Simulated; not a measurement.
# As2O3 (layers cut from the bulk crystal): band gap by G0W0 on PBE, part 2 of 2

How far does one-shot GW move the PBE gap of As2O3 (layers cut from the bulk crystal)?

PBE, then G0W0 on it, plane waves, PAW. Known limits of the many-body steps: not at the basis limit; coarse mesh for a sheet; no spin-orbit coupling.

So far. Step 2 (Bands along the symmetry lines): The gap is direct, at Γ. Step 3 (One-shot GW): The gap on the mesh goes from 4.03 eV to 6.72 eV, a correction of +2.69 eV. Between the two edge states, bare exchange in place of the xc potential would open the gap by 8.22 eV, and correlation takes back 5.52 eV.

### 4. What spin-orbit coupling does to the gap

The many-body steps leave out spin-orbit coupling, so its effect is taken from a two-component run, with twice the bands.

This step: DFT, PBE with spin-orbit coupling, plane waves, PAW; PAW set soft_1.

Input file input.yaml:

```yaml
crystal:
  lattice:
    - [8.6588920235, 0.0, 0.0]
    - [0.0, 4.533718059, 0.0]
    - [0.0, 0.0, 26.4]
  atoms:
    - { symbol: As, position: [0.376900901, 0.3896204861, 0.4692632391] }
    - { symbol: O, position: [1.0079575787, 0.1956647262, 0.4719680831] }
    - { symbol: O, position: [0.5085767173, 0.6955121836, 0.4720436239] }
    - { symbol: O, position: [0.2187790105, 0.5841297016, 0.4997509799] }
    - { symbol: As, position: [0.8763554928, 0.8896309025, 0.4694412533] }
    - { symbol: As, position: [0.0611713772, 0.3896309025, 0.5305587467] }
    - { symbol: O, position: [0.7187478595, 0.0841297016, 0.5002490201] }
    - { symbol: O, position: [0.4289501527, 0.1955121836, 0.5279563761] }
    - { symbol: O, position: [0.9295692913, 0.6956647262, 0.5280319169] }
    - { symbol: As, position: [0.560625969, 0.8896204861, 0.5307367609] }
  periodic: [true, true, false]
kpoints:
  mp_grid: { grid: [2, 4, 1] }
  band_path:
    path: [[0.0, 0.0, 0.0], [0.5, 0.0, 0.0], [0.5, 0.5, 0.0], [0.0, 0.5, 0.0]]
    npoints: 1
hamiltonian:
  xc: pbe
  pseudopotentials: { kind: paw_fr, paw: { folder: soft_1 } }
scf:
  occupations: { method: fixed }
  n_extra_bands: 14
magnetization:
  noncollinear: true
  spin_orbit: true
output:
  eigenvalues: true
```

Run with:

```sh
$ dft run input.yaml --threads 4 --pin off --max-ram 17510MiB --backend cpu --events-out ev --progress --plain --runs-dir out
```

Numbers of over 12 decimals in the logs are rounded to 6 here.

The log of the run:

```text
[...]
non-collinear run that drives no moment, with spin-orbit: no starting moment large enough to seed its density (crystal.atoms[].spin), no starting occupations that ask for one, no magnetisation constraint and no magnetic field, so the semilocal B_xc is pinned to zero
Crystal: 10 atoms, lattice volume = 1036.384 Å³
Basis set: ecut = 420 eV, 20291 PW (Γ)
Bands: 110, of which v1, the nominal top of the filled ones, is band 96 counted from 1 (95 counted from 0)
Symmetry: 2 space group operations + 2 with time reversal
[...]
k-points: 6 of 8 (time reversal used)
Projection manifold: j_resolved (fully-relativistic pseudo-atomic orbitals)
[...]
SCF iter   1: F=—  HF=-22836.228619 eV  |F-HF|=—  |Δ(HF+E_count)|=         —  Δρ=5.81e-2  dr2=3.53e1  dr2_m=0.00e0 (ungated)  ethr=3.10e-3  |M|=0.00e0 ∫|m|=0.00e0 μB  |m|>n=0.0e0 m-floor=0.0e0 τ_xc=0.0e0  β_m=0.30  ⟨swp⟩=6.3  Hψ=2801  notcnv=0  defer=42
[...]
spin=Noncollinear: Resta preconditioning applied to the charge; magnetization (m_x, m_y, m_z) channels mix plain (no charge-response kernel on spin).
SCF iter   2: F=—  HF=-22827.204094 eV  |F-HF|=—  |Δ(HF+E_count)|=    9.02e0  Δρ=1.66e-2  dr2=1.92e0  dr2_m=0.00e0 (ungated)  ethr=3.10e-3  |M|=0.00e0 ∫|m|=0.00e0 μB  |m|>n=0.0e0 m-floor=0.0e0 τ_xc=0.0e0  β_m=0.33  ⟨swp⟩=4.3  Hψ=1296  notcnv=0  defer=60
[...]
SCF iter  10: F=-22826.826177 eV  HF=-22826.826177 eV  |F-HF|=1.60e-8  |Δ(HF+E_count)|=   1.13e-7  Δρ=2.72e-6  dr2=5.00e-8  dr2_m=0.00e0 (ungated)  ethr=1.04e-10  |M|=0.00e0 ∫|m|=0.00e0 μB  |m|>n=0.0e0 m-floor=0.0e0 τ_xc=0.0e0  ⟨swp⟩=21.0  Hψ=3812  notcnv=0
SCF 1 converged in 10 iterations: F = -22826.826177 eV  dr2 = 5.00e-8
[...]
SCF converged after 10 iterations
Magnetization: |M| = 0.0000 μB,  M = (+0.0000, +0.0000, +0.0000) μB
Absolute magnetization: 0.0000 μB (∫|m|)
  site 0: m = (+0.0000, +0.0000, +0.0000) μB, |m| = 0.0000 μB  (R = 0.74 Å)
  site 1: m = (+0.0000, +0.0000, +0.0000) μB, |m| = 0.0000 μB  (R = 0.74 Å)
  site 2: m = (+0.0000, +0.0000, +0.0000) μB, |m| = 0.0000 μB  (R = 0.74 Å)
  site 3: m = (+0.0000, +0.0000, +0.0000) μB, |m| = 0.0000 μB  (R = 0.75 Å)
  site 4: m = (+0.0000, +0.0000, +0.0000) μB, |m| = 0.0000 μB  (R = 0.74 Å)
  site 5: m = (+0.0000, +0.0000, +0.0000) μB, |m| = 0.0000 μB  (R = 0.74 Å)
  site 6: m = (+0.0000, +0.0000, +0.0000) μB, |m| = 0.0000 μB  (R = 0.75 Å)
  site 7: m = (+0.0000, +0.0000, +0.0000) μB, |m| = 0.0000 μB  (R = 0.74 Å)
  site 8: m = (+0.0000, +0.0000, +0.0000) μB, |m| = 0.0000 μB  (R = 0.74 Å)
  site 9: m = (+0.0000, +0.0000, +0.0000) μB, |m| = 0.0000 μB  (R = 0.74 Å)
Free energy (F): -22826.826177 eV
[...]
Internal energy: -22826.826177 eV  (E = F + TS)
E sigma→0 (E₀):  -22826.826177 eV
Fermi energy:    -6.063431 eV
[...]
--- Band table (eV; the first three rows and the last of 6) ---
  k-point 0: bands = [... 92 lower, -6.7519, -6.7519, -6.0634, -6.0634, -2.0440, -2.0440, -1.7866 (-1.7866°), -1.7866 (-1.7866°), ... 10 higher]
  k-point 1: bands = [... 92 lower, -6.9805, -6.9703, -6.3865, -6.3800, -1.8084, -1.7925, -1.6659, -1.6009, ... 10 higher]
  k-point 2: bands = [... 92 lower, -6.8509, -6.8509, -6.8458, -6.8458, -1.7095, -1.7095, -1.7054, -1.7054, ... 10 higher]
  k-point 5: bands = [... 92 lower, -6.7798, -6.7798, -6.7797, -6.7797, -1.5050, -1.5050, -1.5048, -1.5048, ... 10 higher]
  ° read free of the cell's end (the report's vacuum.weakly_bound_levels)
```

Elapsed: 56 s, on 4 threads of Intel Xeon 6975P-C (Granite Rapids), shared host; peak memory 7 GiB; 3.7 min of CPU time.

This step gave:

| Quantity | Value |
| --- | --- |
| gap | 4.019 eV |
| valence top at | Γ |
| conduction bottom at | Γ |
| least direct gap | 4.019 eV |
| cell height | 26.40 Å |
| thickness between outer atoms | 1.623 Å |
| ionisation potential (top face) | 6.063 eV |
| electron affinity (top face) | 2.044 eV |

The gap stands −0.01 eV against PBE.

With spin-orbit coupling the PBE gap goes from 4.028 eV to 4.019 eV, a change of −0.009 eV, read at the same corners and edge points and on the mesh. Added to the G0W0 gap, 6.723 eV, it gives 6.714 eV.

### 5. Results

```
PBE gap                    : 4.03 eV, direct
G0W0 gap on the mesh       : 6.72 eV, from k = Γ to k = Γ
with the spin-orbit change : 6.71 eV
GW settings                : 2×4×1 mesh, 832 empty bands, screening to 50 eV, PAW set soft_1 files
known limits               : not at the basis limit; coarse mesh for a sheet
```

What this shows: G0W0 changes the gap by +2.69 eV, from 4.03 eV to 6.72 eV on the mesh: the valence edge shifts by −1.03 eV and the conduction edge by +1.67 eV on the run's own scale; in a sheet such absolute shifts are far from their band limit. Z is 0.79 and 0.82 at the edges, as usual for well-defined quasiparticles. The GW step took 7.1 min, about 24 times the 18 s of the PBE step. The run is at finite bands, cutoff and mesh; with a second rung (396 bands and 28 eV gave 6.92 eV, 880 bands and 50 eV 6.72 eV), a line in one over the bands estimates the limit at 6.56 eV on this mesh. The mesh in the plane is coarse for a sheet; gap and any exciton binding can still move on denser ones.

[Paths, hosts, dates, memory and timing lines, banners, echoed tables and standing remarks are left out of the program output.]

[Logs are printed without paths, hosts, clocks, repeated set-up lines and the standing remarks that a program may print on its own settings, such as how far it seeks lower states.]

[Runs of the session that timed out or met a known fault of the program may be left out.]

[Cells called generated may have been cut or substituted from an entry of the Crystallography Open Database or the Materials Project.]

[Hosts, paths, dates, database ids (printed as entryN), source tags and the programs' standing remarks are cut or masked in the printed files.]
